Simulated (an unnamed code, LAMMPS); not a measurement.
# How settings change the result for amorphous Hg33S25Se8 (66 atoms)

One fixed geometry of amorphous Hg33S25Se8 (66 atoms) is solved on a ladder of settings. A setting counts as converged where the r.m.s. difference of forces stays under 1 % of the r.m.s. force.

Program: the unnamed code. Level of theory: Kohn-Sham DFT, PBE, PAW (set soft_2, large core), plane waves. Results are calculated unless marked as measured.

This is a report of a sequence of runs, with most program output left out.

## 1. The structure

The cell holds 66 atoms: 33 Hg, 25 S and 8 Se. Cell: a = 12.034 Å, b = 12.034 Å, c = 12.034 Å, α = 90.0°, β = 90.0°, γ = 90.0°. 66 atoms (33 Hg, 25 S, 8 Se) placed at random at 7.67 g/cm³, melted at 2500 K for 10 ps at fixed volume with the Stillinger-Weber II-VI potential (Zhou et al., Phys. Rev. B 88, 085309 (2013)). Quenched from 2500 K to 500 K at 1000 K/ps and fixed volume, held 5 ps, then minimised at fixed cell.

What the set-up can't give: The quench rate of 1000 K/ps is many orders above laboratory rates, so the cell is likely richer in defects and strain than a real sample. The network of bonds at the start is that of the classical potential that made the cell, and needn't be the one that DFT or experiment would give. Only the Γ point is sampled, in a cell whose shortest periodic width is 12 Å. Spin–orbit coupling is left out, which matters for the levels of the heavy elements.

## 2. Making the structure

A classical potential makes the cell, at a small fraction of what the same run would cost in DFT.

This step: classical MD, Stillinger-Weber II-VI potential (Zhou et al., Phys. Rev. B 88, 085309 (2013)) (LAMMPS 22 Jul 2025 - Update 4).

File in.lmp:

```
# melt-quench of Hg33S25Se8
units metal
atom_style atomic
boundary p p p
region box block 0 12.0340 0 12.0340 0 12.0340
create_box 3 box
mass 1 200.5920   # Hg
mass 2 32.0600   # S
mass 3 78.9710   # Se
create_atoms 1 random 33 699039 NULL overlap 2.14 maxtry 2000
create_atoms 2 random 25 699046 NULL overlap 2.14 maxtry 2000
create_atoms 3 random 8 699053 NULL overlap 2.14 maxtry 2000
pair_style sw
pair_coeff * * CdTeZnSeHgS0.sw Hg S Se
neigh_modify delay 0 every 1 check yes
thermo_style custom step time temp pe press density
thermo_modify norm yes
timestep 0.001
thermo 100
min_style cg
minimize 1e-4 1e-4 200 2000
reset_timestep 0
velocity all create 2500 699040 mom yes dist gaussian
fix lim all nve/limit 0.05
fix lan all langevin 2500 2500 0.1 699041 zero yes
thermo 500
run 1000 post no
unfix lim
unfix lan
thermo 1666
fix md all nvt temp 2500 2500 0.1
run 10000 post no
unfix md
thermo 200
fix md all nvt temp 2500 500 0.1
run 2000 post no
unfix md
thermo 2500
fix md all nvt temp 500 500 0.1
run 5000 post no
unfix md
thermo 100
min_style cg
minimize 0 1e-3 2000 20000
write_dump all custom glass.dump id type xs ys zs modify sort id
```

Run with:

```bash
> lmp -in in.lmp -log none -nocite
```

## 3. Plane-wave single point

This run is the reference for what follows, at a cutoff of 420 eV.

File input.yaml:

```yaml
crystal:
  lattice:
    - [12.034, 0.0, 0.0]
    - [0.0, 12.034, 0.0]
    - [0.0, 0.0, 12.034]
  atoms:
    - { symbol: Hg, position: [0.70128, 0.34283, 0.73506] }
    - { symbol: Hg, position: [0.22436, 0.20238, 0.61607] }
    - { symbol: Hg, position: [0.08938, 0.61161, 0.50047] }
    - { symbol: Hg, position: [0.27212, 0.49503, 0.13876] }
    - { symbol: Hg, position: [0.71558, 0.78086, 0.9923] }
    - { symbol: Hg, position: [0.42424, 0.78849, 0.15742] }
    - { symbol: Hg, position: [0.90996, 0.55346, 0.22903] }
    - { symbol: Hg, position: [0.55016, 0.10819, 0.57568] }
[... 54 atom lines left out ...]
    - { symbol: Se, position: [0.92854, 0.32956, 0.25531] }
    - { symbol: Se, position: [0.76187, 0.57475, 0.06651] }
    - { symbol: Se, position: [0.10128, 0.0475, 0.48426] }
    - { symbol: Se, position: [0.44034, 0.88158, 0.4592] }
kpoints:
  mp_grid: { grid: [1, 1, 1] }
hamiltonian:
  xc: pbe
  pseudopotentials: { kind: paw, core: large }
scf:
  occupations: { method: gaussian, width: 0.025 }
output:
  forces: true
  stress: true
  populations: true
  dos:
    method: { smearing: { sigma: 0.08 } }
    de: 0.1
    projected: { site_lists: { Hg: [Hg], S: [S], Se: [Se] } }
  eigenvalues: true
  write_density: true
  write_potential: true
  volumetric_format: npy
```

Run with:

```bash
> dft run input.yaml --threads 4 --pin off --max-ram 8192MiB --backend cpu --events-out ev --progress --plain --runs-dir out
```

Run time: 2.4 min. Hardware: 4 threads of Arm Neoverse N1, shared host; peak memory 2.1 GiB; 5.5 min of CPU time.

The program notes that potentials were chosen by core size.

The run gave:

```yaml
free_energy: -406453.2093 eV
free_energy_per_atom: -6158.3820 eV/atom
scf_cycles: 18
pressure: -0.06446 GPa
r_m_s_force_component: 0.3775 eV/Å
longest_force: 1.636 eV/Å
fermi_energy: 6.717 eV
levels_partly_filled_by_over_2_per_cent: 2
spilling_of_the_projection: 0.01057
```

The r.m.s. force component of 0.38 eV/Å and the pressure of -0.064 GPa set the scale for the differences below.

## 4. Cutoff 600 eV

The basis is enlarged, to see how much basis error the reference still holds. It goes from 420 to 600 eV.

input.yaml, as its differences from that of step 3:

```diff
@@ -23,4 +23,3 @@
   eigenvalues: true
-  write_density: true
-  write_potential: true
-  volumetric_format: npy
+basis:
+  ecutwfc: "600 eV"
```

It took 2.8 min on 4 threads; peak memory 3.2 GiB.

Forces differ from the reference by 0.28 meV/Å r.m.s., 0.075 % of their size, well within a tolerance of 1 %; the energy by -1.00 meV/atom.

## 5. Dispersion D3(BJ)

Semilocal functionals miss long-range dispersion, so a term for it is added. Such a term doesn't depend on the density, so the levels stay.

This step: Kohn-Sham DFT, PBE+D3(BJ), PAW (set soft_2, large core), plane waves (unnamed code).

input.yaml, the sections that differ from step 4:

```yaml
hamiltonian:
  xc: pbe
  pseudopotentials: { kind: paw, core: large }
  dispersion: d3bj
output:
  forces: true
  stress: true
  populations: true
  dos:
    method: { smearing: { sigma: 0.1 } }
    de: 0.1
    projected: { site_lists: { Hg: [Hg], S: [S], Se: [Se] } }
  eigenvalues: true
# crystal, kpoints, scf: as in step 4
# basis: removed
```

The job ended after 1.9 min (4 threads; peak memory 2.1 GiB; 5.2 min of CPU time).

Forces differ from the reference by 8.6 meV/Å r.m.s., 2.3 % of their size; the pressure by -2.0 GPa.

## 6. Cutoff 250 eV

A lower cutoff means fewer plane waves; the question is what that does to the forces. It goes from 420 to 250 eV.

This step: Kohn-Sham DFT, PBE, PAW (set soft_2, large core), plane waves (unnamed code).

input.yaml, as its differences from that of step 5:

```diff
@@ -12,3 +12,2 @@
   pseudopotentials: { kind: paw, core: large }
-  dispersion: d3bj
 scf:
@@ -24 +23,3 @@
   eigenvalues: true
+basis:
+  ecutwfc: "250 eV"
```

The job ended after 50 s (4 threads; peak memory 1.1 GiB).

The program notes that the cutoff lies under the one recommended for these potentials.

Forces differ from the reference by 21 meV/Å r.m.s., 5.5 % of their size, far over a tolerance of 1 %; the energy by +443 meV/atom and the pressure by +0.13 GPa. The setting is coarser than the default on purpose.

## 7. Functional RPBE

This functional strengthens the gradient correction of exchange, which tends to weaken binding against PBE.

This step: Kohn-Sham DFT, RPBE, PAW (set soft_2, large core), plane waves (unnamed code).

input.yaml, the sections that differ from step 6:

```yaml
hamiltonian:
  xc: rpbe
  pseudopotentials: { kind: paw, core: large }
output:
  forces: true
  stress: true
  populations: true
  dos:
    method: { smearing: { sigma: 0.15 } }
    de: 0.1
    projected: { site_lists: { Hg: [Hg], S: [S], Se: [Se] } }
  eigenvalues: true
# crystal, kpoints, scf: as in step 6
# basis: removed
```

The job ended after 1.8 min (4 threads; peak memory 2.1 GiB).

Forces differ from the reference by 22 meV/Å r.m.s., 5.8 % of their size; the pressure by +2.1 GPa.

## 8. What each setting buys

Each row is set against the plane-wave reference (Kohn-Sham DFT, PBE, PAW (set soft_2, large core), plane waves; r.m.s. force component 0.377 eV/Å). Energies are set beside the reference only for runs with its functional, potentials and electron count. The program adds a Pulay correction for the finite basis to its stress, so pressure follows the cutoff otherwise than in a code without one. Times are for 4 threads of Arm Neoverse N1, shared host. The reference's time includes grids, which some other runs skip.

```csv
run,"Δ force, r.m.s. (meV/Å)",share of r.m.s. force (%),Δ energy (meV/atom),Δ pressure (GPa),cycles,time,host memory (GiB)
reference,-,-,-,-,18,2.4 min,2.1
cutoff 600 eV,0.282,0.0746,-0.998,-0.0037,18,2.8 min,3.2
dispersion D3(BJ),8.60,2.28,-,-2.04,18,1.9 min,2.1
cutoff 250 eV,20.6,5.46,443,0.127,18,50 s,1.1
functional RPBE,21.8,5.77,-,2.07,18,1.8 min,2.1
```

## 9. The reference in detail

With the settings judged, the reference run is read for its physics.

Length of the force by element:

```csv
element,coordination,atoms,mean length of the force (eV/Å),spread,least,most
Hg,all,33,0.501,0.177,0.173,1.02
S,all,25,0.729,0.366,0.189,1.64
Se,all,8,0.421,0.324,0.106,0.975
```

Löwdin charges by element (they lack the spilled electrons, 0.095 e an atom on average):

```csv
element,coordination,atoms,mean charge (e),spread,least,most
Hg,all,33,0.911,0.106,0.621,1.08
S,all,25,-0.710,0.115,-0.903,-0.401
Se,all,8,-0.758,0.106,-0.867,-0.597
```

Density of states as counts of states in windows of 1 eV (from the Fermi level), total and the larger projections:

```csv
from (eV),to (eV),total,Hg d,S p,Hg s,Se p
-10,-8,0.0,0.0,0.0,0.0,0.0
-8,-7,49.3,41.2,4.0,1.5,2.4
-7,-6,269.0,251.0,9.6,3.3,3.1
-6,-5,24.7,14.5,3.3,4.4,1.4
-5,-4,37.4,6.7,11.7,12.5,4.5
-4,-3,25.6,2.6,12.5,5.0,4.1
-3,-2,40.6,3.5,25.2,2.1,7.7
-2,-1,49.2,4.1,30.3,2.1,10.3
-1,0,30.7,1.5,20.2,2.7,4.4
0,1,28.4,0.7,13.7,8.0,3.2
1,2,24.3,0.3,7.9,10.0,2.9
2,3,15.3,0.1,4.7,6.3,1.6
3,4,20.3,0.1,1.3,1.3,0.5
4,5,32.8,0.1,1.2,0.8,0.4
```

The curve was stored every 0.100 eV, coarse against its broadening of 0.08 eV, so these counts are rough.

Between -14 and -10 eV lie 66 more states.

The levels nearest the highest filled one (over half full), pooled over k-points and spins:

```csv
level less the highest filled one (eV),occupation
-0.374,2
-0.338,2
-0.250,2
-0.138,2
-0.0951,2
0,1.24
0.0113,0.743
0.0484,0.015
0.126,0
0.184,0
0.207,0
0.282,0
```

Valence density in the bc plane at fractional x = 0.094, with atoms of Hg and S and Se within 0.2 Å of it. It is the smooth field of the valence electrons, not physical close to the nuclei.

Values in e/Å³, 13 rows by 16 columns, each cell a mean:
```
0.1 0.3 0.8 0.6 0.1 0.3 0.4 0.1 0.1 0.2 0.5 0.3 0.1 0.0 0.1 0.2
0.0 0.1 0.1 0.1 0.2 0.2 0.1 0.0 0.0 0.1 0.3 0.2 0.0 0.0 0.0 0.0
0.0 0.0 0.1 0.3 0.9 0.8 0.3 0.1 0.0 0.1 0.2 0.2 0.1 0.0 0.1 0.0
0.1 0.0 0.1 0.3 0.8 0.8 0.3 0.1 0.1 0.2 0.6 0.7 0.3 0.7 1.4 0.4
0.1 0.0 0.1 0.1 0.2 0.2 0.1 0.1 0.1 0.2 0.5 0.5 0.3 1.7 3.3 1.1
0.5 0.4 0.1 0.1 0.0 0.0 0.0 0.0 0.3 1.4 1.2 0.2 0.1 0.3 0.6 0.4
0.5 0.6 0.3 0.1 0.1 0.0 0.0 0.0 0.7 3.3 3.0 0.4 0.0 0.0 0.1 0.4
0.6 0.5 0.3 1.5 2.1 0.5 0.0 0.0 0.2 0.7 0.6 0.1 0.0 0.1 0.1 0.3
0.1 0.1 0.3 2.3 3.1 0.7 0.1 0.0 0.0 0.0 0.0 0.0 0.1 0.3 0.4 0.2
0.0 0.0 0.0 0.3 0.4 0.1 0.0 0.0 0.0 0.1 0.1 0.1 0.2 0.4 0.3 0.1
0.1 0.0 0.0 0.0 0.0 0.0 0.0 0.1 0.3 0.8 0.8 0.3 0.1 0.2 0.2 0.2
0.8 0.2 0.4 0.3 0.1 0.3 0.6 0.2 0.3 0.8 0.9 0.3 0.0 0.2 1.6 2.7
1.0 0.6 0.8 0.9 0.3 1.1 2.0 0.5 0.1 0.3 0.3 0.1 0.0 0.2 1.8 3.0
```
Columns run along b (12.0 Å), rows up along c (12.0 Å). Atoms in or near the plane, at fractional coordinates: Hg at (0.61, 0.50), Hg at (0.25, 0.36), Hg at (0.95, 0.07), S at (0.30, 0.76), S at (0.16, 0.02), S at (0.62, 0.14), Se at (0.05, 0.48).

Electrostatic potential energy in the bc plane at fractional x = 0.094, with atoms of Hg and S and Se within 0.2 Å of it. With pseudopotentials it is smooth inside the atoms' cores, unlike the true potential.

Ten even steps from '0' (-44 eV) to '9' (11 eV), each cell a mean:
```
9997433689987678999998789999999888
9999888999999999999988778999999999
9999999999999999999998889999999999
9999999998889999999999999999999999
9999999974336999999999999999999999
9999999852324899999999888999999999
9999999973236899999998656899754579
9999999998889999999998646898400038
9999999999999999999999878998400038
9999999999999999999888899999743478
7557999999999999998411379999998898
0001799999999999985000048999999996
0000699989999999996100158999999985
4225898533689999998644689999999998
9889985100168999999999999999999999
9999985000058999999999999999988889
9999997422589999999999999999988889
9999999888999999999999999999889999
9999999999999999999988899999999999
9999999999999999998533479999999999
7999999999999999997333269999997545
3799878999987678998533479999983000
2787323589862137999988899999972000
5885243379862137999999999999986212
```
Columns run along b (12.0 Å; values clipped at the 3rd and 97th percentile), rows up along c (12.0 Å). Atoms in or near the plane, at fractional coordinates: Hg at (0.61, 0.50), Hg at (0.25, 0.36), Hg at (0.95, 0.07), S at (0.30, 0.76), S at (0.16, 0.02), S at (0.62, 0.14), Se at (0.05, 0.48).

Mean Löwdin charges: Hg +0.91, S -0.71, Se -0.76 e (they miss 1.1 % of the electrons, so they add up to more than the cell's charge). Within 0.4 eV of the Fermi level the largest share is S p (64 % of the projected weight).

## 10. Distances and neighbours

These statistics describe the geometry on which the runs were made.

Density 7.67 g/cm³, 26.41 Å³ an atom.

Pair distribution functions g(r), in bins of 0.2 Å:

```csv
r (Å),total,Hg-Hg,Hg-S,Hg-Se,S-S,S-Se,Se-Se
2.50,0.82,0.00,2.17,0.00,0.00,0.00,0.00
2.70,3.40,0.00,6.44,7.57,0.00,0.48,0.00
2.90,0.96,0.00,1.10,3.24,1.02,0.00,0.00
3.10,0.93,0.25,0.70,0.57,3.47,0.00,2.15
3.30,0.70,1.15,0.32,0.47,1.23,0.33,1.96
3.50,0.80,1.67,0.33,0.42,1.07,0.00,3.49
3.70,0.61,1.11,0.49,0.18,0.84,0.00,0.00
3.90,1.15,2.25,0.56,0.70,0.58,2.03,1.37
4.10,1.26,1.92,0.90,0.79,1.59,1.24,0.00
4.30,1.45,1.79,1.14,0.58,2.15,1.90,1.22
4.50,1.33,1.58,1.25,0.91,0.54,2.22,5.26
4.70,1.12,0.76,0.95,1.18,1.72,1.72,1.96
4.90,0.80,0.63,0.77,0.87,1.21,0.43,1.81
5.10,0.77,0.59,0.94,0.80,0.93,0.39,0.00
5.30,0.78,0.59,0.75,1.12,0.95,0.85,0.00
5.50,0.97,0.84,1.11,1.47,0.67,0.57,0.72
5.70,0.92,0.71,1.16,1.29,0.75,0.43,0.00
5.90,0.76,0.65,0.82,0.99,0.64,0.60,1.24
```

Bonds by pair of elements; cutoffs follow the first minimum of g(r), held within bounds set by covalent radii, and pairs that aren't listed don't count as bonded:

```csv
pair A-B,cutoff (Å),bonds,mean length (Å),spread (Å),shortest (Å),B about A,A about B
Hg-S,3.15,90,2.72,0.148,2.54,2.73,3.6
Hg-Se,3.18,33,2.76,0.102,2.61,1,4.12
```

The cutoff for Hg-S falls short of the minimum of g(r), so counts run low and odd coordinations can be artefacts.

How many atoms have how many bonded neighbours:

```csv
element,mean,2,3,4,5,6
Hg,3.73,2,10,16,5,0
S,3.6,4,7,9,5,0
Se,4.12,0,2,4,1,1
```

Bond angles (no mean is given where the spread exceeds 20°):

```csv
angle,count,mean (°),spread (°)
Hg-S-Hg,129,-,-
S-Hg-S,100,-,-
S-Hg-Se,65,110,17
Hg-Se-Hg,55,-,-
Se-Hg-Se,13,107,15
```

Bond length by coordination (bonds to H left out):

```csv
element,coordination,atoms,mean bond length (Å)
Hg,2,2,2.61
Hg,3,10,2.72
Hg,4,16,2.71
Hg,5,5,2.83
S,2,4,2.68
S,3,7,2.65
S,4,9,2.73
S,5,5,2.78
Se,3,2,2.73
Se,4,4,2.74
Se,5,1,2.77
Se,6,1,2.84
```

Rings of the network by King's shortest-path rule, up to 12 atoms, one path for each pair of neighbours; H, halogens, alkali and alkaline-earth atoms are left out, and the last column divides by all other atoms, bonded or not:

```csv
ring size (atoms),rings,per network atom
4,20,0.303
6,59,0.894
8,56,0.848
10,11,0.167
```

First main peaks of g(r), for some of the pairs, lie near 2.6 Å (Hg-S), 2.7 Å (Hg-Se) and 3.1 Å (S-S). Rings of 6 atoms are the most common (40 % of those counted); sizes run from 4 to 10.

The surroundings of S50, which bears the longest force, nearest first, numbered as they follow in the input and with coordinates relative to it.

```csv
atom,x,y,z,distance (Å),bonds,Löwdin charge (e),Fx,Fy,Fz (eV/Å)
S50,0.00,0.00,0.00,0.00,5,-0.74,-1.28,0.24,0.99
Hg8,-1.78,1.85,-0.92,2.72,4,0.92,-0.05,-0.31,-0.13
Hg20,-0.41,0.96,2.52,2.73,3,0.85,-0.20,0.51,-0.21
Hg18,-2.34,-1.41,0.20,2.74,3,0.85,0.32,0.17,0.37
Hg31,2.26,1.61,-1.13,3.00,5,0.97,-0.14,-0.53,0.40
Hg26,1.53,-2.59,0.58,3.07,5,0.98,0.37,0.05,-0.25
S52,2.90,0.03,1.22,3.15,4,-0.73,0.40,0.28,-0.50
S38,0.41,-2.62,-1.85,3.24,3,-0.69,-0.18,-0.46,-0.61
S35,0.43,1.28,-3.08,3.36,4,-0.76,0.53,0.44,-0.05
Hg24,-0.81,-1.03,-3.58,3.82,4,1.03,0.52,-0.22,-0.37
```

The column of bonds counts only the pairs Hg-S within 3.15 Å, Hg-Se within 3.18 Å; other neighbours, such as metal atoms beside each other in a compound, aren't counted, and periodic images can show an atom twice.

## 11. Summary of results

```json
{"free energy per atom": "-6158.3820 eV/atom", "pressure": "-0.06446 GPa", "r.m.s. force component": "0.3775 eV/Å", "wall time of the 5 DFT runs": "9.7 min"}
```

What this shows: Tightening the reference moves its forces by 0.075 % with a cutoff of 600 eV, within the tolerance. No finished run tests a denser k-mesh on its own, so convergence there is open, and in a cell without a clear gap sampling can be the largest error. Of the other numerical variants, cutoff 250 eV (5.5 %) lies over 1 %. Among the changes of functional, dispersion, potentials or spin set against this reference, functional RPBE moves the forces most, by 22 meV/Å r.m.s. (5.8 %).

2 levels are partly filled, by over 2 % (at Γ alone): at this level the cell shows no clear gap. Levels of broken or missing bonds inside a gap of the host would look the same.

Caveats: The geometry was minimised with a classical potential after classical dynamics and isn't relaxed at this level: its force components are 0.38 eV/Å r.m.s.

[Logs are printed without paths, hosts, clocks, repeated set-up lines and the standing remarks that a program may print on its own settings, such as how far it seeks lower states.]

[Hosts, paths, dates, database ids (printed as entryN), source tags and the programs' standing remarks are cut or masked in the printed files.]
